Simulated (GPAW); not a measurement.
**Monolayer T-ZrS2, strain -3 %: surface electronic structure**

Aim: the bands that angle-resolved photoemission would see on monolayer T-ZrS2, strain -3 %, and the vacuum level.

Main program and level: GPAW 26.7.0; DFT, PBEsol, PAW datasets of GPAW, plane waves, scalar-relativistic.

## (1) Set-up

The cell holds 3 atoms: 2 S and 1 Zr. Its edges and angles: a = 3.521 Å, b = 3.521 Å, c = 17.916 Å, α = 90.0°, β = 90.0°, γ = 120.0°. It derives from ZrS2. How the cell was made: sheets cut from a layered crystal; 1 sheet; biaxial strain (%): -3. Regions: L1, 1 atom (1 S); L2, 1 atom (1 Zr); L3, 1 atom (1 S). Vacuum lies along c.

Structure file:

```xyz
3
Lattice="3.5211 0.0000 0.0000 -1.7605 3.0494 0.0000 0.0000 0.0000 17.9156" Properties=species:S:1:pos:R:3
S     0.0000    2.0329   10.4156
Zr    0.0000    0.0000    8.9578
S     1.7605    1.0165    7.5000
```

## (2) Relaxing the atoms

Levels and vacuum steps follow bond lengths, so the atoms are relaxed first.

File run.py:

```python
import json
import numpy as np
from ase import Atoms
from ase.parallel import paropen
from gpaw import GPAW, PW, FermiDirac, Mixer, MixerDif, setup_paths
from ase.constraints import FixAtoms
from ase.optimize import BFGS

setup_paths.insert(0, '.')
atoms = Atoms(['S', 'Zr', 'S'],
              cell=[[3.521099, 0.0, 0.0], [-1.76055, 3.049361, 0.0], [0.0, 0.0, 17.91564]],
              scaled_positions=[[0.333333, 0.666667, 0.581371], [0.0, 0.0, 0.5], [0.666667, 0.333333, 0.418629]],
              pbc=(True, True, True))
params = dict(mode=PW(420),
              xc='PBEsol',
              kpts={'size': (6, 6, 1), 'gamma': True},
              occupations=FermiDirac(0.02),
              nbands=-8,
              maxiter=200,
              txt='gs.txt',
              mixer=Mixer(0.05, 8, 80))
atoms.calc = calc = GPAW(**params)
opt = BFGS(atoms, trajectory='relax.traj', logfile='relax.log')
done = opt.run(fmax=0.03, steps=45)
atoms.get_potential_energy()
ef = calc.get_fermi_level()
nk, ns = len(calc.get_ibz_k_points()), calc.get_number_of_spins()
out = dict(free=atoms.get_potential_energy(force_consistent=True), ef=ef, nel=calc.get_number_of_electrons(), cell=atoms.cell[:], frac=atoms.get_scaled_positions(wrap=False),
           eig=[[calc.get_eigenvalues(k, s) for k in range(nk)] for s in range(ns)], forces=atoms.get_forces(apply_constraint=False), done=bool(done))
out['v'] = calc.get_electrostatic_potential().mean(axis=(0, 1))
with paropen('out.json', 'w') as f:
    json.dump(out, f, default=lambda a: a.tolist())
```

Launch:

```sh
> gpaw-setup -f PBEsol S > setup.log
> gpaw-setup -f PBEsol Zr > setup.log
> OMP_NUM_THREADS=1 mpirun -n 2 gpaw python run.py > run.log
```

Numbers of over 12 decimals in the logs are rounded to 6 here.

The program printed:

```text
__  _  _
 | _ |_)|_||  |
 |__||  | ||/\| - 26.7.0

units:  Angstrom and eV
cores:  2
OpenMP: True

Versions:

Paths:
        _gpaw.cpython-312-x86_64-linux-gnu.so

Git-hashes:

OMP_NUM_THREADS: 1

Environment variables:
  GPAW_CPUPY:          False
  GPAW_DEBUG:          False
  GPAW_MPI_BACKEND:    cgpaw
  GPAW_MPI_OPTIONS:    None
  GPAW_NO_C_EXTENSION: False
  GPAW_NO_GPU_MPI:     False
  GPAW_TRACE:          False
  GPAW_USE_GPUS:       False

Input parameters:
  mode=PW(ecut=420.0),
  kpts=MonkhorstPack(size=(6, 6, 1), gamma=True),
  maxiter=200,
  mixer=Pulay(name='pulay', nmaxold=8, beta=0.05, weight=80, sigma=0.015, g_ss=None),
  nbands=-8,
  occupations=Occupations(name='fermi-dirac', width=0.02, fixmagmom=False),
  xc=XC(name='PBEsol')

Diagonalizing LCAO Hamiltonian
Converting LCAO to pw mode

         S

       Zr
            S

Atoms  # Å, Bohr magnetons
|   | symbol |         x |        y |         z |    initial magnetic moments |
|---|--------|-----------|----------|-----------|-----------------------------|
| 0 |      S | -0.000002 | 2.032908 | 10.415634 | ( 0.0000,  0.0000,  0.0000) |
| 1 |     Zr |  0.000000 | 0.000000 |  8.957820 | ( 0.0000,  0.0000,  0.0000) |
| 2 |      S |  1.760551 | 1.016453 |  7.500006 | ( 0.0000,  0.0000,  0.0000) |

Unit cell  # Å
| periodic |         x |        y |         z |   lengths |     angles |
|----------|-----------|----------|-----------|-----------|------------|
|      yes |  3.521099 | 0.000000 |  0.000000 |  3.521099 |  90.000000 |
|      yes | -1.760550 | 3.049361 |  0.000000 |  3.521099 |  90.000000 |
|      yes |  0.000000 | 0.000000 | 17.915640 | 17.915640 | 120.000009 |

Number of symmetries: 2
Symmetry operations  # r_c * U_cc + t_c -> r_c
|   | kind |            matrix            |
|---|------|------------------------------|
| 0 |  E   |  1, 0, 0,  0, 1, 0,  0, 0, 1 |
| 1 |  i   | -1, 0, 0,  0,-1, 0,  0, 0,-1 |

BZ-sampling:
  Number of BZ points: 36
  Number of IBZ points: 20

  Monkhorst-Pack size: [6, 6, 1]
  Monkhorst-Pack shift: [0.083333, 0.083333, 0.0]

K-points  # in reciprocal-cell coordinates
|     |                                coordinates |     weight |
|-----|--------------------------------------------|------------|
|   0 | (  0.00000000,   0.00000000,   0.00000000) | 0.02777778 |
|   1 | (  0.00000000,   0.16666667,   0.00000000) | 0.05555556 |
|   2 | (  0.00000000,   0.33333333,   0.00000000) | 0.05555556 |
|   3 | (  0.00000000,   0.50000000,   0.00000000) | 0.02777778 |
|   4 | (  0.16666667,  -0.33333333,   0.00000000) | 0.05555556 |
|   5 | (  0.16666667,  -0.16666667,   0.00000000) | 0.05555556 |
|   6 | (  0.16666667,   0.00000000,   0.00000000) | 0.05555556 |
|   7 | (  0.16666667,   0.16666667,   0.00000000) | 0.05555556 |
|   8 | (  0.16666667,   0.33333333,   0.00000000) | 0.05555556 |
|   9 | (  0.16666667,   0.50000000,   0.00000000) | 0.05555556 |
| ... |                                            |            |
|  19 | (  0.50000000,   0.50000000,   0.00000000) | 0.02777778 |

Plane wave coefficients: 3780
Cutoff: 420.0 eV

Spin-components: 1 (collinear spins)
Bands:           20
Projectors:      16
Spin-degeneracy: 2
Datatype:        complex128

  Storage: CPU
  Wave functions: 23_993_600 bytes (11_996_800 per core)
  Projectors: 27_592_640 bytes (13_796_320 per core)

Parallelization:
  kpt:    2
  domain: 1
  band:   1

Density:
  Valence electrons: 24.0
  Components: 1
  Grid points: [18 18 90]
  Charge: 0.0  # |e|

Potential:
  Grid points: [18 18 90]

species:
  S:
    name:    Sulfur
    Z:       16.0
    valence: 6
    core:    10
    charge:  0.0  # [|e|]
    compensation charges:
      type: gauss
      rc: 0.24  # [Å]
      lmax: 2
    cutoffs:
      filter: 1.77  # [Å]
      core: 1.66  # [Å]
    projectors
    | kind |    occ | energy [eV] | rcut [Å] |
    |------|--------|-------------|----------|
    |   3s |  2.000 |     -17.192 |    0.974 |
    |   3p |  4.000 |      -6.978 |    0.979 |
    |    s |        |      10.020 |    0.974 |
    |    p |        |      20.234 |    0.979 |
    |    d |        |       0.000 |    0.900 |

    Using partial waves for S as LCAO basis

  Zr:
    name:    Zirconium
    Z:       40.0
    valence: 12
    core:    28
    charge:  0.0  # [|e|]
    compensation charges:
      type: gauss
      rc: 0.40  # [Å]
      lmax: 2
    cutoffs:
      filter: 2.39  # [Å]
      core: 1.59  # [Å]
    projectors
    | kind |    occ | energy [eV] | rcut [Å] |
    |------|--------|-------------|----------|
    |   4s |  2.000 |     -54.429 |    1.323 |
    |   5s |  2.000 |      -4.463 |    1.323 |
    |   4p |  6.000 |     -32.434 |    1.334 |
    |   5p |  0.000 |      -1.454 |    1.334 |
    |   4d |  2.000 |      -3.613 |    1.244 |
    |    d |        |      23.598 |    1.244 |

    Using partial waves for Zr as LCAO basis

Reference energy: -119518.249540  # eV

eigensolver:
  PPCG
  Converge bands: occupied
  niter=2

density mixing:
  Pulay-Mixer
  Linear mixing parameters: 0.05
  Old densities: 8
  Fourier metric: weight=80, sigma=0.015

occupation numbers:
  Fermi-Dirac:
    width: 0.0200  # eV

poisson solver:
  ecut: 3360.0  # eV

xc functional:
  name: PBEsol with 2 nearest neighbor stencil

Initialization done in: 3.354 s

convergence criteria:
- Maximum [total energy] change in last 3 cyles: 0.0005 eV / valence electron
- Maximum integral of absolute [dens]ity change: 0.0001 electrons / valence electron
- Maximum integral of absolute [eigenst]ate change: 4e-08 eV^2 / valence electron
maximum number of iterations: 200

SCF iterations
|iter     |     time |      energy | eigst |  dens |
|---------|----------|-------------|-------|-------|
|iter:   1|          |  -21.866466 | +0.38 |       |
|iter:   2|          |  -21.768837 | -1.23 | -1.06 |
|iter:   3|          |  -21.242220 | -1.26 | -1.11 |
|iter:   4|          |  -21.218544 | -2.29 | -1.46 |
|iter:   5|          |  -21.214120 | -2.31 | -1.55 |
|iter:   6|          |  -21.224792c| -2.65 | -1.78 |
|iter:   7|          |  -21.212061 | -2.70 | -1.94 |
|iter:   8|          |  -21.212115 | -4.16 | -2.83 |
|iter:   9|          |  -21.212079c| -4.31 | -2.92 |
|iter:  10|          |  -21.212040c| -5.16 | -3.24 |
|iter:  11|          |  -21.212041c| -6.25 | -3.72 |
|iter:  12|          |  -21.212040c| -6.65 | -3.98 |
|iter:  13|          |  -21.212041c| -7.69c| -4.55c|

Converged in 13 steps
SCF loop duration: 18.431 s (1.418 s/step)
Energy contributions relative to reference atoms: (reference = -119518.249540)

Energy contributions:
  Kinetic:          28.061863
  Coulomb:         -29.346704
  Zero:              0.264365
  External:          0.000000
  Xc:              -20.191565
  Entropy:          -0.000000
  Spinorbit:         0.000000
  ----------------------------
  Free energy:     -21.212041
  Extrapolated:    -21.212041

dipole moment: (-6.428458, -11.134419, 0.000005)  # |e|*Ang

Fermi level: -1.843
Eigenvalues  # (at kpt = [0.000, 0.000, 0.000])
| band index |      eig [eV] | occ [0-2] |
|------------|---------------|-----------|
|          0 |       -50.816 |     2.000 |
|        ... |               |           |
|          4 |       -15.109 |     2.000 |
|          5 |       -13.800 |     2.000 |
|          6 |        -6.523 |     2.000 |
|          7 |        -5.039 |     2.000 |
|          8 |        -5.039 |     2.000 |
|          9 |        -3.445 |     2.000 |
|         10 |        -2.214 |     2.000 |
|         11 |        -2.214 |     2.000 |
|         12 |        -0.652 |     0.000 |
|         13 |        -0.652 |     0.000 |
|         14 |         0.151 |     0.000 |
|         15 |         3.164 |     0.000 |
|         16 |         3.164 |     0.000 |
|         17 |         3.319 |     0.000 |
|         18 |         3.616 |     0.000 |
|         19 |         4.270 |     0.000 |

Gap: 0.747 eV
Transition (v -> c):
  (s=0, k=0, n=11, [0.00, 0.00, 0.00]) -> (s=0, k=19, n=12, [0.50, 0.50, 0.00])
Direct/indirect transitions are different
Direct gap: 1.562 eV
Transition at: (s=0, k=0, n=11, [0.00, 0.00, 0.00])

Forces  # eV/Ang
|        x |        y |        z |
|----------|----------|----------|
|  0.00001 |  0.00001 |  0.50282 |  # S    0
|  0.00000 |  0.00000 |  0.00000 |  # Zr   1
| -0.00001 | -0.00001 | -0.50282 |  # S    2

Force computation time: 0.090  # s

         S

       Zr
            S

Atoms  # Å, Bohr magnetons
|   | symbol |         x |        y |         z |    initial magnetic moments |
|---|--------|-----------|----------|-----------|-----------------------------|
| 0 |      S | -0.000002 | 2.032909 | 10.422817 | ( 0.0000,  0.0000,  0.0000) |
| 1 |     Zr |  0.000000 | 0.000000 |  8.957820 | ( 0.0000,  0.0000,  0.0000) |
| 2 |      S |  1.760551 | 1.016452 |  7.492823 | ( 0.0000,  0.0000,  0.0000) |

Unit cell  # Å
| periodic |         x |        y |         z |   lengths |     angles |
|----------|-----------|----------|-----------|-----------|------------|
|      yes |  3.521099 | 0.000000 |  0.000000 |  3.521099 |  90.000000 |
|      yes | -1.760550 | 3.049361 |  0.000000 |  3.521099 |  90.000000 |
|      yes |  0.000000 | 0.000000 | 17.915640 | 17.915640 | 120.000009 |

Initialization done in: 0.348 s

convergence criteria:
- Maximum [total energy] change in last 3 cyles: 0.0005 eV / valence electron
- Maximum integral of absolute [dens]ity change: 0.0001 electrons / valence electron
- Maximum integral of absolute [eigenst]ate change: 4e-08 eV^2 / valence electron
maximum number of iterations: 200

SCF iterations
|iter     |     time |      energy | eigst |  dens |
|---------|----------|-------------|-------|-------|
|iter:   1|          |  -21.221952c| -2.93 |       |
|iter:   2|          |  -21.221155c| -4.71 | -2.55 |
|iter:   3|          |  -21.219319c| -3.39 | -2.64 |
|iter:   4|          |  -21.219063c| -4.94 | -2.96 |
|iter:   5|          |  -21.218685c| -4.57 | -3.22 |
|iter:   6|          |  -21.218628c| -4.73 | -3.20 |
|iter:   7|          |  -21.218598c| -5.71 | -3.37 |
|iter:   8|          |  -21.218596c| -5.89 | -3.70 |
|iter:   9|          |  -21.218595c| -7.03 | -4.13c|
|iter:  10|          |  -21.218595c| -8.08c| -4.51c|

Converged in 10 steps
SCF loop duration: 13.048 s (1.305 s/step)
Energy contributions relative to reference atoms: (reference = -119518.249540)

Energy contributions:
  Kinetic:          27.327406
  Coulomb:         -28.757383
  Zero:              0.264175
  External:          0.000000
  Xc:              -20.052793
  Entropy:          -0.000000
  Spinorbit:         0.000000
  ----------------------------
  Free energy:     -21.218595
  Extrapolated:    -21.218595

dipole moment: (-6.428696, -11.134830, 0.000104)  # |e|*Ang

Fermi level: -1.848
Eigenvalues  # (at kpt = [0.000, 0.000, 0.000])
| band index |      eig [eV] | occ [0-2] |
|------------|---------------|-----------|
|          0 |       -50.830 |     2.000 |
|        ... |               |           |
|          4 |       -15.094 |     2.000 |
|          5 |       -13.804 |     2.000 |
|          6 |        -6.515 |     2.000 |
|          7 |        -5.005 |     2.000 |
|          8 |        -5.005 |     2.000 |
|          9 |        -3.451 |     2.000 |
|         10 |        -2.207 |     2.000 |
|         11 |        -2.207 |     2.000 |
|         12 |        -0.647 |     0.000 |
|         13 |        -0.647 |     0.000 |
|         14 |         0.121 |     0.000 |
|         15 |         3.128 |     0.000 |
|         16 |         3.128 |     0.000 |
|         17 |         3.316 |     0.000 |
|         18 |         3.621 |     0.000 |
|         19 |         4.266 |     0.000 |

Gap: 0.723 eV
Transition (v -> c):
  (s=0, k=0, n=11, [0.00, 0.00, 0.00]) -> (s=0, k=19, n=12, [0.50, 0.50, 0.00])
Direct/indirect transitions are different
Direct gap: 1.560 eV
Transition at: (s=0, k=0, n=11, [0.00, 0.00, 0.00])

Forces  # eV/Ang
|        x |        y |        z |
|----------|----------|----------|
|  0.00001 |  0.00001 |  0.40211 |  # S    0
|  0.00000 |  0.00000 |  0.00000 |  # Zr   1
| -0.00001 | -0.00001 | -0.40211 |  # S    2

Force computation time: 0.095  # s

         S

       Zr
            S

Atoms  # Å, Bohr magnetons
|   | symbol |         x |         y |         z |    initial magnetic moments |
|---|--------|-----------|-----------|-----------|-----------------------------|
| 0 |      S | -0.000001 |  2.032909 | 10.451496 | ( 0.0000,  0.0000,  0.0000) |
| 1 |     Zr | -0.000000 | -0.000000 |  8.957820 | ( 0.0000,  0.0000,  0.0000) |
| 2 |      S |  1.760550 |  1.016452 |  7.464144 | ( 0.0000,  0.0000,  0.0000) |

Unit cell  # Å
| periodic |         x |        y |         z |   lengths |     angles |
|----------|-----------|----------|-----------|-----------|------------|
|      yes |  3.521099 | 0.000000 |  0.000000 |  3.521099 |  90.000000 |
|      yes | -1.760550 | 3.049361 |  0.000000 |  3.521099 |  90.000000 |
|      yes |  0.000000 | 0.000000 | 17.915640 | 17.915640 | 120.000009 |

Initialization done in: 0.270 s

convergence criteria:
- Maximum [total energy] change in last 3 cyles: 0.0005 eV / valence electron
- Maximum integral of absolute [dens]ity change: 0.0001 electrons / valence electron
- Maximum integral of absolute [eigenst]ate change: 4e-08 eV^2 / valence electron
maximum number of iterations: 200

SCF iterations
|iter     |     time |      energy | eigst |  dens |
|---------|----------|-------------|-------|-------|
|iter:   1|          |  -21.286307 | -1.72 |       |
|iter:   2|          |  -21.273099 | -3.51 | -1.94 |
|iter:   3|          |  -21.243774 | -2.21 | -2.03 |
|iter:   4|          |  -21.238887 | -3.71 | -2.35 |
|iter:   5|          |  -21.232847c| -3.34 | -2.62 |
|iter:   6|          |  -21.232506c| -3.35 | -2.58 |
|iter:   7|          |  -21.231396c| -3.99 | -2.62 |
|iter:   8|          |  -21.231412c| -4.54 | -3.15 |
|iter:   9|          |  -21.231373c| -5.54 | -3.27 |
|iter:  10|          |  -21.231367c| -5.95 | -3.67 |
|iter:  11|          |  -21.231366c| -6.56 | -3.97 |
|iter:  12|          |  -21.231366c| -7.47c| -4.52c|

Converged in 12 steps
SCF loop duration: 18.135 s (1.511 s/step)
Energy contributions relative to reference atoms: (reference = -119518.249540)

Energy contributions:
  Kinetic:          24.545217
  Coulomb:         -26.536340
  Zero:              0.270393
  External:          0.000000
  Xc:              -19.510636
  Entropy:          -0.000000
  Spinorbit:         0.000000
  ----------------------------
  Free energy:     -21.231366
  Extrapolated:    -21.231366

dipole moment: (-6.429587, -11.136374, 0.000096)  # |e|*Ang

Fermi level: -1.867
Eigenvalues  # (at kpt = [0.000, 0.000, 0.000])
| band index |      eig [eV] | occ [0-2] |
|------------|---------------|-----------|
|          0 |       -50.879 |     2.000 |
|        ... |               |           |
|          4 |       -15.031 |     2.000 |
|          5 |       -13.816 |     2.000 |
|          6 |        -6.484 |     2.000 |
|          7 |        -4.869 |     2.000 |
|          8 |        -4.869 |     2.000 |
|          9 |        -3.472 |     2.000 |
|         10 |        -2.176 |     2.000 |
|         11 |        -2.176 |     2.000 |
|         12 |        -0.627 |     0.000 |
|         13 |        -0.627 |     0.000 |
|         14 |         0.006 |     0.000 |
|         15 |         2.990 |     0.000 |
|         16 |         2.990 |     0.000 |
|         17 |         3.301 |     0.000 |
|         18 |         3.651 |     0.000 |
|         19 |         4.054 |     0.000 |

Gap: 0.628 eV
Transition (v -> c):
  (s=0, k=0, n=11, [0.00, 0.00, 0.00]) -> (s=0, k=19, n=12, [0.50, 0.50, 0.00])
Direct/indirect transitions are different
Direct gap: 1.549 eV
Transition at: (s=0, k=0, n=11, [0.00, 0.00, 0.00])

Forces  # eV/Ang
|        x |        y |        z |
|----------|----------|----------|
|  0.00000 |  0.00001 |  0.04523 |  # S    0
|  0.00000 |  0.00000 |  0.00000 |  # Zr   1
| -0.00000 | -0.00001 | -0.04523 |  # S    2

Force computation time: 0.098  # s

         S

       Zr
            S

Atoms  # Å, Bohr magnetons
|   | symbol |         x |         y |         z |    initial magnetic moments |
|---|--------|-----------|-----------|-----------|-----------------------------|
| 0 |      S | -0.000001 |  2.032909 | 10.455131 | ( 0.0000,  0.0000,  0.0000) |
| 1 |     Zr | -0.000000 | -0.000000 |  8.957820 | ( 0.0000,  0.0000,  0.0000) |
| 2 |      S |  1.760550 |  1.016452 |  7.460509 | ( 0.0000,  0.0000,  0.0000) |

Unit cell  # Å
| periodic |         x |        y |         z |   lengths |     angles |
|----------|-----------|----------|-----------|-----------|------------|
|      yes |  3.521099 | 0.000000 |  0.000000 |  3.521099 |  90.000000 |
|      yes | -1.760550 | 3.049361 |  0.000000 |  3.521099 |  90.000000 |
|      yes |  0.000000 | 0.000000 | 17.915640 | 17.915640 | 120.000009 |

Initialization done in: 0.350 s

convergence criteria:
- Maximum [total energy] change in last 3 cyles: 0.0005 eV / valence electron
- Maximum integral of absolute [dens]ity change: 0.0001 electrons / valence electron
- Maximum integral of absolute [eigenst]ate change: 4e-08 eV^2 / valence electron
maximum number of iterations: 200

SCF iterations
|iter     |     time |      energy | eigst |  dens |
|---------|----------|-------------|-------|-------|
|iter:   1|          |  -21.232379c| -3.56 |       |
|iter:   2|          |  -21.232162c| -5.29 | -2.84 |
|iter:   3|          |  -21.231681c| -3.98 | -2.93 |
|iter:   4|          |  -21.231599c| -5.48 | -3.24 |
|iter:   5|          |  -21.231500c| -5.16 | -3.53 |
|iter:   6|          |  -21.231482c| -5.37 | -3.48 |
|iter:   7|          |  -21.231477c| -6.56 | -3.72 |
|iter:   8|          |  -21.231476c| -6.47 | -3.95 |
|iter:   9|          |  -21.231476c| -7.67c| -4.44c|

Converged in 9 steps
SCF loop duration: 13.477 s (1.497 s/step)
Energy contributions relative to reference atoms: (reference = -119518.249540)

Energy contributions:
  Kinetic:          24.163802
  Coulomb:         -26.226871
  Zero:              0.271063
  External:          0.000000
  Xc:              -19.439470
  Entropy:          -0.000000
  Spinorbit:         0.000000
  ----------------------------
  Free energy:     -21.231476
  Extrapolated:    -21.231476

dipole moment: (-6.429756, -11.136666, 0.000137)  # |e|*Ang

Fermi level: -1.869
Eigenvalues  # (at kpt = [0.000, 0.000, 0.000])
| band index |      eig [eV] | occ [0-2] |
|------------|---------------|-----------|
|          0 |       -50.887 |     2.000 |
|        ... |               |           |
|          4 |       -15.023 |     2.000 |
|          5 |       -13.817 |     2.000 |
|          6 |        -6.480 |     2.000 |
|          7 |        -4.852 |     2.000 |
|          8 |        -4.852 |     2.000 |
|          9 |        -3.475 |     2.000 |
|         10 |        -2.173 |     2.000 |
|         11 |        -2.173 |     2.000 |
|         12 |        -0.625 |     0.000 |
|         13 |        -0.625 |     0.000 |
|         14 |        -0.009 |     0.000 |
|         15 |         2.973 |     0.000 |
|         16 |         2.973 |     0.000 |
|         17 |         3.298 |     0.000 |
|         18 |         3.655 |     0.000 |
|         19 |         4.053 |     0.000 |

Gap: 0.615 eV
Transition (v -> c):
  (s=0, k=0, n=11, [0.00, 0.00, 0.00]) -> (s=0, k=19, n=12, [0.50, 0.50, 0.00])
Direct/indirect transitions are different
Direct gap: 1.548 eV
Transition at: (s=0, k=0, n=11, [0.00, 0.00, 0.00])

Forces  # eV/Ang
|        x |        y |        z |
|----------|----------|----------|
|  0.00000 |  0.00001 | -0.01155 |  # S    0
|  0.00000 |  0.00000 |  0.00000 |  # Zr   1
| -0.00000 | -0.00001 |  0.01155 |  # S    2

Force computation time: 0.124  # s
```

Wall time 70 s (2 MPI ranks of Intel Xeon at 2.80GHz (Skylake/Cascade Lake), shared host).

[end of part 1 of 2]

[Logs are printed without paths, hosts, clocks, repeated set-up lines and the standing remarks that a program may print on its own settings, such as how far it seeks lower states.]

[Hosts, paths, dates, database ids (printed as entryN), source tags and the programs' standing remarks are cut or masked in the printed files.]

[Maps of the electrostatic potential energy from the unnamed code leave out the sawtooth potential of an applied field or a dipole correction, so their vacuum need not be flat; work functions include it.]
